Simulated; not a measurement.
# Quasiparticle gap of SbAsO3 (layers cut from the bulk crystal)

Aim: the quasiparticle gap of SbAsO3 (layers cut from the bulk crystal), starting from PBEsol.

Method: PBEsol, then G0W0 on it, plane waves, PAW.

### Step 1. The structure

The cell holds 10 atoms: 2 As, 6 O and 2 Sb. Cell: a = 5.269 Å, b = 4.362 Å, c = 31.600 Å, α = 90.0°, β = 90.0°, γ = 85.9°. It derives from SbAsO3. Vacuum lies along c.

The structure was relaxed with PBEsol-D3(BJ). The runs that relaxed it are not among those shown. Spin-orbit coupling is left out unless a step names it. The Coulomb interaction is cut off across the vacuum.

The logs state that the PAW files were generated under PBE.

### Step 2. The PBEsol band structure

Levels along a band path and on the mesh show where this functional puts the band edges.

This step: DFT, PBEsol, plane waves, PAW; PAW set soft_1.

Contents of input.yaml:

```yaml
crystal:
  lattice:
    - [5.2690735932, -0.0454339763, 0.0]
    - [0.3485253176, 4.3476423212, 0.0]
    - [0.0, 0.0, 31.6]
  atoms:
    - { symbol: As, position: [0.7388045423, 0.0364389266, 0.4339077343] }
    - { symbol: O, position: [0.823777598, 0.6308658995, 0.4359323412] }
    - { symbol: O, position: [0.0553872955, 0.0962318388, 0.4524020308] }
    - { symbol: Sb, position: [0.1809304909, 0.530873571, 0.4577152474] }
    - { symbol: O, position: [0.5621000733, 0.0798897641, 0.4826491518] }
    - { symbol: O, position: [0.0621000733, 0.5798897641, 0.5173508482] }
    - { symbol: Sb, position: [0.6809304909, 0.030873571, 0.5422847526] }
    - { symbol: O, position: [0.5553872955, 0.5962318388, 0.5475979692] }
    - { symbol: O, position: [0.323777598, 0.1308658995, 0.5640676588] }
    - { symbol: As, position: [0.2388045423, 0.5364389266, 0.5660922657] }
  periodic: [true, true, false]
kpoints:
  mp_grid: { grid: [4, 4, 1] }
  band_path:
    path: [[0, 0, 0], [0.5, 0, 0], [0.5, 0.5, 0], [0, 0.5, 0], [0, 0, 0]]
    npoints: 10
hamiltonian:
  xc: pbesol
  pseudopotentials: { kind: paw, paw: { folder: soft_1 }, xc_functional: pbe }
scf:
  occupations: { method: fermi_dirac, width: 0.02 }
  n_extra_bands: 7
output:
  eigenvalues: true
  write_density: true
  write_potential: true
  elf: true
  volumetric_format: npy
```

Started as:

```sh
dft run input.yaml --threads 4 --pin off --max-ram 17510MiB --backend cpu --events-out ev --progress --plain --runs-dir out
```

Numbers of over 12 decimals in the logs are rounded to 6 here.

Output:

```text
scf.n_extra_bands = 7 over 48 filled bands (N_el = 96.0): the run solves 55 bands
Engine: dft, aarch64-unknown-linux-gnu
Pseudopotentials: kind: paw
Pseudopotential: As, paw, valence charge 15, recommended cutoff 420 eV (normal), soft_1/As.paw
Pseudopotential: O, paw, valence charge 6, recommended cutoff 420 eV (normal), soft_1/O.paw
Pseudopotential: Sb, paw, valence charge 15, recommended cutoff 420 eV (normal), soft_1/Sb.paw
Functional definition: PBEsol
  exchange = pbesol_x
  correlation = pbesol_c
Crystal: 10 atoms, lattice volume = 724.395 Å³
Basis set: ecut = 420 eV, 14147 PW (Γ)
Bands: 55, of which v1, the nominal top of the filled ones, is band 48 counted from 1 (47 counted from 0)
Symmetry: 2 space group operations
Space group: Pc (ITA 7), of the structure as read, at distance tolerance 9.0e-5 Å
k-points: 10 of 16 (time reversal used)
Non-local potential: As, projectors of the file, l = 0: 2, l = 1: 2, l = 2: 3, l = 3: 1
Non-local potential: O, projectors of the file, l = 0: 2, l = 1: 2, l = 2: 1
Non-local potential: Sb, projectors of the file, l = 0: 2, l = 1: 2, l = 2: 2, l = 3: 1
PAW form: soft (Blöchl's): semilocal exchange-correlation on the pseudo side does not see the compensation charge
PAW frozen core: As, regenerated for the run's functional, and the local potential with it (the file was generated under x = pbe(κ = 0.804, μ = 0.219515), c = pbe(β = 0.066725))
PAW frozen core: O, regenerated for the run's functional, and the local potential with it (the file was generated under x = pbe(κ = 0.804, μ = 0.219515), c = pbe(β = 0.066725))
PAW frozen core: Sb, regenerated for the run's functional, and the local potential with it (the file was generated under x = pbe(κ = 0.804, μ = 0.219515), c = pbe(β = 0.066725))
PAW one-centre angular grid: As, 590 points (default); XC on 64 Gauss nodes
PAW one-centre angular grid: O, 110 points (default); XC on 64 Gauss nodes
PAW one-centre angular grid: Sb, 590 points (default); XC on 64 Gauss nodes
Initial density: superposition of atomic densities (neutral atoms: chi_scale 0, normalization atom)
Initial wavefunctions: pseudopotential atomic-orbital guess
Functional: x = pbesol(κ = 0.804, μ = 0.123457), c = pbesol(β = 0.046)
SCF iter   1: F=—  HF=-25813.750434 eV  |F-HF|=—  |Δ(HF+E_count)|=         —  Δρ=6.60e-2  dr2=3.34e1  ethr=3.10e-3  ⟨swp⟩=10.1  Hψ=2678  notcnv=0
preconditioner: auto → Resta (q_TF=auto, 1.948 Å⁻¹)  ε∞=1.6  [insulator: Δε(μ)=4.574 eV  Ē_g=13.268 eV  σ=0.020 eV  W_gap=1.00  n_scr=90 (ndim 8)  ℏωp=10.3 eV  f_vac=0.754  D(μ)=0.00/eV (n_scr^D=0)  ε∞_Penn≈1.6  vacuum switching on, ρ_ref=1.3e-2 e/Å³]
SCF iter   2: F=—  HF=-25806.855438 eV  |F-HF|=—  |Δ(HF+E_count)|=    6.89e0  Δρ=4.34e-2  dr2=8.66e0  ethr=3.10e-3  ⟨swp⟩=6.0  Hψ=1679  notcnv=0  defer=18
SCF iter   3: F=—  HF=-25804.906370 eV  |F-HF|=—  |Δ(HF+E_count)|=    1.95e0  Δρ=1.06e-2  dr2=4.98e-1  ethr=3.10e-3  ⟨swp⟩=3.5  Hψ=1018  notcnv=0  defer=22
SCF iter   4: F=—  HF=-25804.871004 eV  |F-HF|=—  |Δ(HF+E_count)|=   3.54e-2  Δρ=5.84e-3  dr2=3.33e-1  ethr=5.19e-4  ⟨swp⟩=4.9  Hψ=1102  notcnv=0  defer=22
SCF iter   5: F=—  HF=-25804.813596 eV  |F-HF|=—  |Δ(HF+E_count)|=   5.74e-2  Δρ=1.67e-3  dr2=1.98e-2  ethr=3.47e-4  ⟨swp⟩=3.5  Hψ=927  notcnv=0  defer=22
SCF iter   6: F=—  HF=-25804.810868 eV  |F-HF|=—  |Δ(HF+E_count)|=   2.73e-3  Δρ=5.40e-4  dr2=1.23e-3  ethr=2.07e-5  ⟨swp⟩=2.7  Hψ=1004  notcnv=0  defer=22
SCF iter   7: F=—  HF=-25804.811360 eV  |F-HF|=—  |Δ(HF+E_count)|=   4.92e-4  Δρ=4.59e-4  dr2=1.57e-3  ethr=1.28e-6  ⟨swp⟩=2.9  Hψ=1217  notcnv=0  defer=22
SCF iter   8: F=—  HF=-25804.811050 eV  |F-HF|=—  |Δ(HF+E_count)|=   3.10e-4  Δρ=1.74e-4  dr2=2.34e-4  ethr=1.28e-6  ⟨swp⟩=2.6  Hψ=815  notcnv=0  defer=22
SCF iter   9: F=—  HF=-25804.810988 eV  |F-HF|=—  |Δ(HF+E_count)|=   6.17e-5  Δρ=3.50e-5  dr2=7.21e-6  ethr=2.44e-7  ⟨swp⟩=3.1  Hψ=997  notcnv=0  defer=22
SCF iter  10: F=—  HF=-25804.811092 eV  |F-HF|=—  |Δ(HF+E_count)|=   1.04e-4  Δρ=9.54e-6  dr2=4.88e-7  ethr=7.52e-9  ⟨swp⟩=3.1  Hψ=1148  notcnv=0  defer=22
SCF iter  11: F=-25804.811093 eV  HF=-25804.811093 eV  |F-HF|=2.41e-8  |Δ(HF+E_count)|=   3.29e-7  Δρ=2.10e-6  dr2=1.86e-8  ethr=1.04e-10  ⟨swp⟩=18.2  Hψ=2585  notcnv=0
SCF 1 converged in 11 iterations: F = -25804.811093 eV  dr2 = 1.86e-8
  greatest PAW one-centre occupation: 1.000 electrons in one spin orbital (limit 2), on the As atom at site 9 (counted from 0), in its partial waves of l = 2
NSCF: frozen V_eff on 41 k-points
WARN: The output density's exchange-correlation potential varies sharply where the density is thin. Do not read a vacuum level from v_tot or v_xc, or from such a field of the output density. On a cell that repeats whose density bears no net charge and no dipole along the vacuum's axis use v_es (v_loc + v_h of the components); under efield.dipole_correction with no amplitude use v_es + v_field, which holds any externa [...]
SCF converged after 11 iterations
Free energy (F): -25804.811093 eV
Harris-Foulkes:  -25804.811093 eV  (|F-HF|=2.41e-8)
Internal energy: -25804.811093 eV  (E = F + TS)
E sigma→0 (E₀):  -25804.811093 eV
Fermi energy:    -4.021509 eV
--- Per-component energies (eV) ---
  E_band       = -2194.836305
  E_kinetic    = 1527.361133
  E_local      = -225853.061033  (includes V_loc(G=0)·N_el)
  E_nonlocal   = 318.430162
  E_hartree    = 111939.374862
  E_xc         = -758.753631
  E_vxc        = -870.594670  (∫ρ·V_xc dr)
  E_paw        = -13817.064672  (= ΣΔE_a)
  E_vpaw       = -1195.717130  (= ΣTr[D̂ρ^β])
  E_aug_tail   = 0.004829  (compensation charges beyond the density's cutoff)
  E_ewald      = 100836.088960
  E_core_change = 2.808298  (= ΣΔE_core)
  E_smearing   = -0.000000  (= −TS)
  E_closure    = -0.000000  (closes the sum)
  Σ components = -25804.811093   (vs F -25804.811093, Δ=0.00e0)
--- Band table (eV; the first three rows and the last of 10) ---
  k-point 0: bands = [... 44 lower, -6.9843, -6.6756, -6.0111, -5.9971, -1.7112 (-1.7112°), -1.5595 (-1.5595°), -1.1553 (-1.1554°), -0.7379 (-0.7382°), ... 3 higher]
  k-point 1: bands = [... 44 lower, -6.6968, -6.5535, -6.2044, -6.1925, -1.5834, -1.5555, -1.0440 (-1.0440°), -0.8052 (-0.8052°), ... 3 higher]
  k-point 2: bands = [... 44 lower, -6.5958, -6.5958, -6.1643, -6.1643, -1.8378, -1.8378, -0.8056, -0.8056, ... 3 higher]
  k-point 9: bands = [... 44 lower, -6.8390, -6.3799, -6.2607, -6.0426, -2.0757, -1.8139, -1.1812, -1.0699, ... 3 higher]
  ° read free of the cell's end (the report's vacuum.weakly_bound_levels)
```

It took 33 s on 4 threads of Arm Neoverse V2, shared host; peak memory 1.7 GiB; 2.2 min of CPU time.

Numbers from this step:

| Item | Value |
| --- | --- |
| filled bands | 48 |
| gap | 3.871 eV |
| valence top at | k = (0.500, 0.350, 0.000) |
| conduction bottom at | k = (0.500, 0.400, 0.000) |
| least direct gap | 3.893 eV |
| cell height | 31.60 Å |
| thickness between outer atoms | 4.177 Å |
| ionisation potential (top face) | 5.970 eV |
| electron affinity (top face) | 2.099 eV |

Over mesh and path the gap is 3.871 eV, from k = (0.500, 0.350, 0.000) to k = (0.500, 0.400, 0.000). The least direct gap found is 3.893 eV, at k = (0.500, 0.400, 0.000). On the 4×4×1 mesh alone the same run gives 3.921 eV, so that mesh misses an edge of PBEsol: 3.921 − 3.871 = +0.050 eV. The program's warnings for this run: xc potential rough in thin density.

The electronic bands at the labelled points (eV, zero at the top of the highest nominally filled band):

```tsv
point	band 45	band 46	band 47	band 48	band 49	band 50	band 51	band 52
Γ	-1.01	-0.71	-0.04	-0.03	4.26	4.41	4.82	5.23
halfway	-1.02	-0.44	-0.14	-0.07	4.14	4.43	4.97	5.03
X	-0.72	-0.72	-0.03	-0.03	4.29	4.29	4.86	4.86
halfway	-0.59	-0.40	-0.15	-0.04	4.14	4.28	4.50	4.70
S	-0.87	-0.41	-0.29	-0.07	3.89	4.16	4.79	4.90
halfway	-0.77	-0.46	-0.24	-0.15	3.98	4.03	4.89	4.92
Y	-0.63	-0.63	-0.19	-0.19	4.13	4.13	5.16	5.16
halfway	-0.73	-0.58	-0.23	-0.22	4.39	4.41	4.93	5.17
Γ	-1.01	-0.71	-0.04	-0.03	4.26	4.41	4.82	5.23
```

Valence density in the ca plane at fractional y = 0.036, with atoms of As and O and Sb within 0.2 Å of it. It is the smooth field of the valence electrons, not physical close to the nuclei.

Ten steps, logarithmic in the rise over the least value, from '0' (0 e/Å³) to '9' (28 e/Å³), each cell a mean:
```
00000000012343200000100000000000000000000000
00000000123322100012221000000000000000000000
00000000248852100124542100000000000000000000
00000001269962221247763100000000000000000000
00000001247743443247874100000000000000000000
00000000123324665335652100000000000000000000
00000000011113564212332100000000000000000000
00000000000002342111233210000000000000000000
00000000000000111001245420000000000000000000
00000000000000000001245420000000000000000000
00000000000111000000133210000000000000000000
00000000001343200000011100000000000000000000
00000000002565310000000000000000000000000000
00000000012565310000000000000000000000000000
```
Columns run along c (16.0 Å, from fractional 0.31 to 0.82 of the cell), rows up along a (5.3 Å). Atoms in or near the plane, at fractional coordinates: As at (0.43, 0.74), O at (0.48, 0.56), Sb at (0.54, 0.68).

ELF in the ca plane at fractional y = 0.036, with atoms of As and O and Sb within 0.2 Å of it. It is the smooth field of the valence electrons, not physical close to the nuclei.

Ten even steps from '0' (0.00) to '9' (0.95), each cell a mean:
```
00000011224777620036776420000000000000000000
00000246654454200256678874100000000000000000
00012588862133211243346886200000000000000000
00024799962124554321015775200000000000000000
00025899984246777420003542000000000000000000
00025899997547757521113220000000000000000000
00013589986337778522233321000000000000000000
00000234542126887312467753100000000000000000
00000000000002454103788875200000000000000000
00000000000110000004888885200000000000000000
00000000024554200003788863100000000000000000
00000000147888730001366531000000000000000000
00000000158878851000011100000000000000000000
00000000136868850001110000000000000000000000
```
Columns run along c (16.0 Å, from fractional 0.31 to 0.82 of the cell), rows up along a (5.3 Å). Atoms in or near the plane, at fractional coordinates: As at (0.43, 0.74), O at (0.48, 0.56), Sb at (0.54, 0.68).

### Step 3. The quasiparticle correction

G0W0 replaces the xc potential by a self-energy built once from the orbitals of the start. Levels are corrected in the window of bands that the input names, at points of the mesh.

This step: G0W0 on PBEsol, plane waves, PAW; PAW set soft_1.

input.yaml, the sections that differ from step 2:

```yaml
kpoints:
  mp_grid: { grid: [2, 4, 1] }
scf:
  occupations: { method: fixed }
  convergence: { dr2_threshold: 1.0e-10 }
gw:
  n_empty_bands: 581
  ecut_chi: 50.0
  qp_bands: [v3, c3]
  qp_kpoints: band_edges
  screening: { model: contour_deformation }
# crystal, hamiltonian: as in step 2
# output: removed
```

Output:

```text
[...]
Crystal: 10 atoms, lattice volume = 724.395 Å³
Basis set: ecut = 420 eV, 14147 PW (Γ)
Bands: 58, of which v1, the nominal top of the filled ones, is band 48 counted from 1 (47 counted from 0)
Symmetry: 2 space group operations
[...]
k-points: 6 of 8 (time reversal used)
[...]
SCF iter   1: F=—  HF=-25813.748534 eV  |F-HF|=—  |Δ(HF+E_count)|=         —  Δρ=6.61e-2  dr2=3.35e1  ethr=3.10e-3  ⟨swp⟩=6.7  Hψ=1415  notcnv=0  defer=48
[...]
SCF iter  15: F=-25804.811313 eV  HF=-25804.811313 eV  |F-HF|=1.35e-10  |Δ(HF+E_count)|=  9.82e-11  Δρ=3.46e-8  dr2=5.98e-12  ethr=1.00e-12  ⟨swp⟩=2.3  Hψ=836  notcnv=0
SCF 1 converged in 15 iterations: F = -25804.811313 eV  dr2 = 5.98e-12
[...]
NSCF: frozen V_eff on 6 k-points
G₀W₀ screening: q 1/6
[... further progress lines ...]
[...]
SCF converged after 15 iterations
Free energy (F): -25804.811313 eV
[...]
Internal energy: -25804.811313 eV  (E = F + TS)
E sigma→0 (E₀):  -25804.811313 eV
Fermi energy:    -5.996047 eV
[...]
--- Band table (eV; the first three rows and the last of 6) ---
  k-point 0: bands = [... 44 lower, -6.9848, -6.6750, -6.0113, -5.9960, -1.7101 (-1.7101°), -1.5588 (-1.5588°), -1.1541 (-1.1542°), -0.7371 (-0.7374°), ... 6 higher]
  k-point 1: bands = [... 44 lower, -6.6956, -6.5517, -6.2038, -6.1925, -1.5820, -1.5546, -1.0428 (-1.0428°), -0.8035 (-0.8035°), ... 6 higher]
  k-point 2: bands = [... 44 lower, -6.5958, -6.5958, -6.1632, -6.1632, -1.8366, -1.8366, -0.8044, -0.8044, ... 6 higher]
  k-point 5: bands = [... 44 lower, -6.8410, -6.3791, -6.2603, -6.0406, -2.0747, -1.8121, -1.1810, -1.0691, ... 6 higher]
  ° read free of the cell's end (the report's vacuum.weakly_bound_levels)
  °? not known for the slab's own: over its row's bound_up_to_ev there, or no deeper under its free states than its continued_xc_part_ev in size
--- G₀W₀: contour deformation, 5 samples at zero and on the imaginary axis and 1 off it, 8 q-points, 581 empty bands' worth ---
  eigenvalues of the whole cell's RPA ε∞ on this k-mesh (on a slab, of 1 + 4πα/V) = 1.1631, 1.6909, 1.8711; static W/v taken at q = 0 is 0.695525
  bands read: the sum over 629 bands ends inside a degenerate multiplet in 2 slots, whose members it reads at an even weight; the widest, k=2: bands 629 to 630 (counted from 1) at 1/2 each
  gw.qp_kpoints: band_edges: 6 of 6 stored k-points solved, in 1 pass; an edge of the gap read off the rows below is read off those points alone
    ik  band        ε_KS         Σx   Σc(E_QP)       V_xc       Z   E_QP_lin       E_QP  E_QP is
     0    46     -6.6750   -22.3800     3.1805   -18.4669  0.7680    -7.4168    -7.4075  root
     0    47     -6.0113   -21.3450     2.6345   -17.9901  0.7785    -6.7395    -6.7316  root
     0    48     -5.9960   -22.7092     3.1068   -18.8830  0.7716    -6.7237    -6.7154  root
     0    49     -1.7101    -8.5904    -2.7974   -12.5992  0.8167    -0.4775    -0.4988  root
     0    50     -1.5588    -9.3823    -3.1376   -13.9151  0.8081    -0.1329    -0.1637  root
     0    51     -1.1541    -7.1332    -2.5350   -10.7796  0.8353    -0.0257    -0.0427  root
     1    46     -6.5517   -22.2566     3.2736   -18.2038  0.7673    -7.3415    -7.3309  root
     1    47     -6.2038   -22.9787     3.3002   -18.9485  0.7679    -6.9426    -6.9337  root
     1    48     -6.1925   -22.1040     3.0061   -18.3736  0.7727    -6.9252    -6.9168  root
     1    49     -1.5820    -9.0961    -2.8016   -13.1120  0.8137    -0.3459    -0.3677  root
     1    50     -1.5546    -9.5284    -3.1129   -14.0255  0.8076    -0.1404    -0.1705  root
     1    51     -1.0428    -8.4436    -3.0007   -12.7473  0.8195     0.2859     0.2600  root
     2    46     -6.5958   -23.3069     3.6264   -18.8898  0.7612    -7.3978    -7.3864  root
     2    47     -6.1632   -22.0573     3.0438   -18.2748  0.7727    -6.9106    -6.9019  root
     2    48     -6.1632   -22.0573     3.0438   -18.2748  0.7727    -6.9106    -6.9019  root
     2    49     -1.8366    -9.7443    -2.9584   -14.0074  0.8112    -0.5074    -0.5319  root
     2    50     -1.8366    -9.7443    -2.9584   -14.0074  0.8112    -0.5074    -0.5319  root
     2    51     -0.8044   -10.0029    -3.2690   -14.7071  0.8051     0.6658     0.6308  root
     3    46     -6.6894   -23.0918     3.5298   -18.7791  0.7612    -7.4836    -7.4723  root
     3    47     -5.9962   -22.3087     2.9345   -18.6897  0.7744    -6.6879    -6.6807  root
     3    48     -5.9962   -22.3087     2.9345   -18.6897  0.7744    -6.6879    -6.6807  root
     3    49     -1.6800    -9.3405    -3.0281   -13.6941  0.8111    -0.3279    -0.3545  root
     3    50     -1.6800    -9.3405    -3.0281   -13.6941  0.8111    -0.3279    -0.3545  root
     3    51     -1.1140    -8.3435    -3.0219   -12.6522  0.8133     0.1992     0.1728  root
     4    46     -6.3722   -22.6448     3.3248   -18.5459  0.7672    -7.1566    -7.1463  root
     4    47     -6.1203   -22.0738     2.8870   -18.4967  0.7743    -6.8178    -6.8104  root
     4    48     -6.0117   -22.5477     2.9975   -18.8812  0.7731    -6.6876    -6.6807  root
     4    49     -1.8332    -9.6522    -2.9625   -13.9318  0.8103    -0.4909    -0.5162  root
     4    50     -1.6921    -9.2226    -3.0069   -13.5263  0.8116    -0.3702    -0.3954  root
     4    51     -1.4720    -9.7962    -3.0486   -14.1892  0.8095    -0.1006    -0.1277  root
     5    46     -6.3791   -22.0585     3.2364   -18.0062  0.7683    -7.2067    -7.1951  root
     5    47     -6.2603   -20.8432     2.5644   -17.5457  0.7786    -7.0018    -6.9934  root
     5    48     -6.0406   -21.8475     2.8550   -18.3065  0.7752    -6.7338    -6.7266  root
     5    49     -2.0747   -10.0197    -2.8748   -14.1729  0.8108    -0.7737    -0.7965  root
     5    50     -1.8121   -10.0294    -2.8262   -14.1254  0.8094    -0.5194    -0.5424  root
     5    51     -1.1810   -10.5907    -3.0946   -15.1293  0.8066     0.2951     0.2630  root
```

Run time: 6.4 min. Hardware: 4 threads; peak memory 9.9 GiB.

This step gave:

```
bands summed                                    : 629
plane waves in the screening matrix             : 577
q-points in the mesh                            : 8
G0W0 gap over the corrected points              : 5.884 eV
k of the valence top                            : -0.5, 0, 0
k of the conduction bottom                      : -0.5, -0.5, 0
starting gap on the mesh                        : 3.921 eV
Z at the valence top                            : 0.7744
Z at the conduction bottom                      : 0.8108
least direct G0W0 gap over the corrected points : 5.930 eV
```

Over all 6 irreducible mesh points the G0W0 gap is 5.884 eV, from k = (-0.500, 0.000, 0.000) to k = (-0.500, -0.500, 0.000). The PBEsol gap of this run on the mesh is 3.921 eV. The two states that bound the G0W0 gap lie that far apart at the start, so the correction of the gap is 5.884 − 3.921 = +1.963 eV. The start of this run differs from the step before in mesh (4×4×1 and 2×4×1).

Labels follow the order of the start: v1 is the top filled band, c1 the lowest empty one; levels that stay degenerate share a row, the window can cut a multiplet, doubted levels are not marked in this list, bands outside the window were not corrected, and the list may be a part of the corrected levels. The levels before and after the correction (eV, zero at the valence-band top of each column):

```tsv
	conduction bottom	valence top
Kohn-Sham	3.92	0.00
G0W0	5.88	0.00
```

```tsv
	level	occupation	energy (eV)
Kohn-Sham	(-0.5 0 0) v3	2	-0.693
Kohn-Sham	(-0.5 0 0) v2-v1	2	0.000
Kohn-Sham	(-0.5 0 0) c1-c2	0	4.316
Kohn-Sham	(-0.5 0 0) c3	0	4.882
Kohn-Sham	(-0.5 -0.5 0) v3	2	-0.383
Kohn-Sham	(-0.5 -0.5 0) v2	2	-0.264
Kohn-Sham	(-0.5 -0.5 0) v1	2	-0.045
Kohn-Sham	(-0.5 -0.5 0) c1	0	3.921
Kohn-Sham	(-0.5 -0.5 0) c2	0	4.184
Kohn-Sham	(-0.5 -0.5 0) c3	0	4.815
G0W0	(-0.5 0 0) v3	2	-0.792
G0W0	(-0.5 0 0) v2-v1	2	0.000
G0W0	(-0.5 0 0) c1-c2	0	6.326
G0W0	(-0.5 0 0) c3	0	6.853
G0W0	(-0.5 -0.5 0) v3	2	-0.514
G0W0	(-0.5 -0.5 0) v2	2	-0.313
G0W0	(-0.5 -0.5 0) v1	2	-0.046
G0W0	(-0.5 -0.5 0) c1	0	5.884
G0W0	(-0.5 -0.5 0) c2	0	6.138
G0W0	(-0.5 -0.5 0) c3	0	6.944
```

The parts of the quasiparticle energy for the two states that bound the G0W0 gap, in eV on the run's own scale (QP = start + Σx + Σc − Vxc, with Σc at the quasiparticle energy):

```tsv
edge	k	band	start	Σx	Σc	Vxc	Z	QP
valence top	(-0.500, 0.000, 0.000)	47	−5.996	−22.309	2.934	−18.690	0.774	−6.681
conduction bottom	(-0.500, -0.500, 0.000)	49	−2.075	−10.020	−2.875	−14.173	0.811	−0.796
```

(Part 1 of 2 ends here.)

[Paths, hosts, dates, memory and timing lines, banners, echoed tables and standing remarks are left out of the program output.]

[Logs are printed without paths, hosts, clocks, repeated set-up lines and the standing remarks that a program may print on its own settings, such as how far it seeks lower states.]

[Runs of the session that timed out or met a known fault of the program may be left out.]

[Cells called generated may have been cut or substituted from an entry of the Crystallography Open Database or the Materials Project.]

[Hosts, paths, dates, database ids (printed as entryN), source tags and the programs' standing remarks are cut or masked in the printed files.]
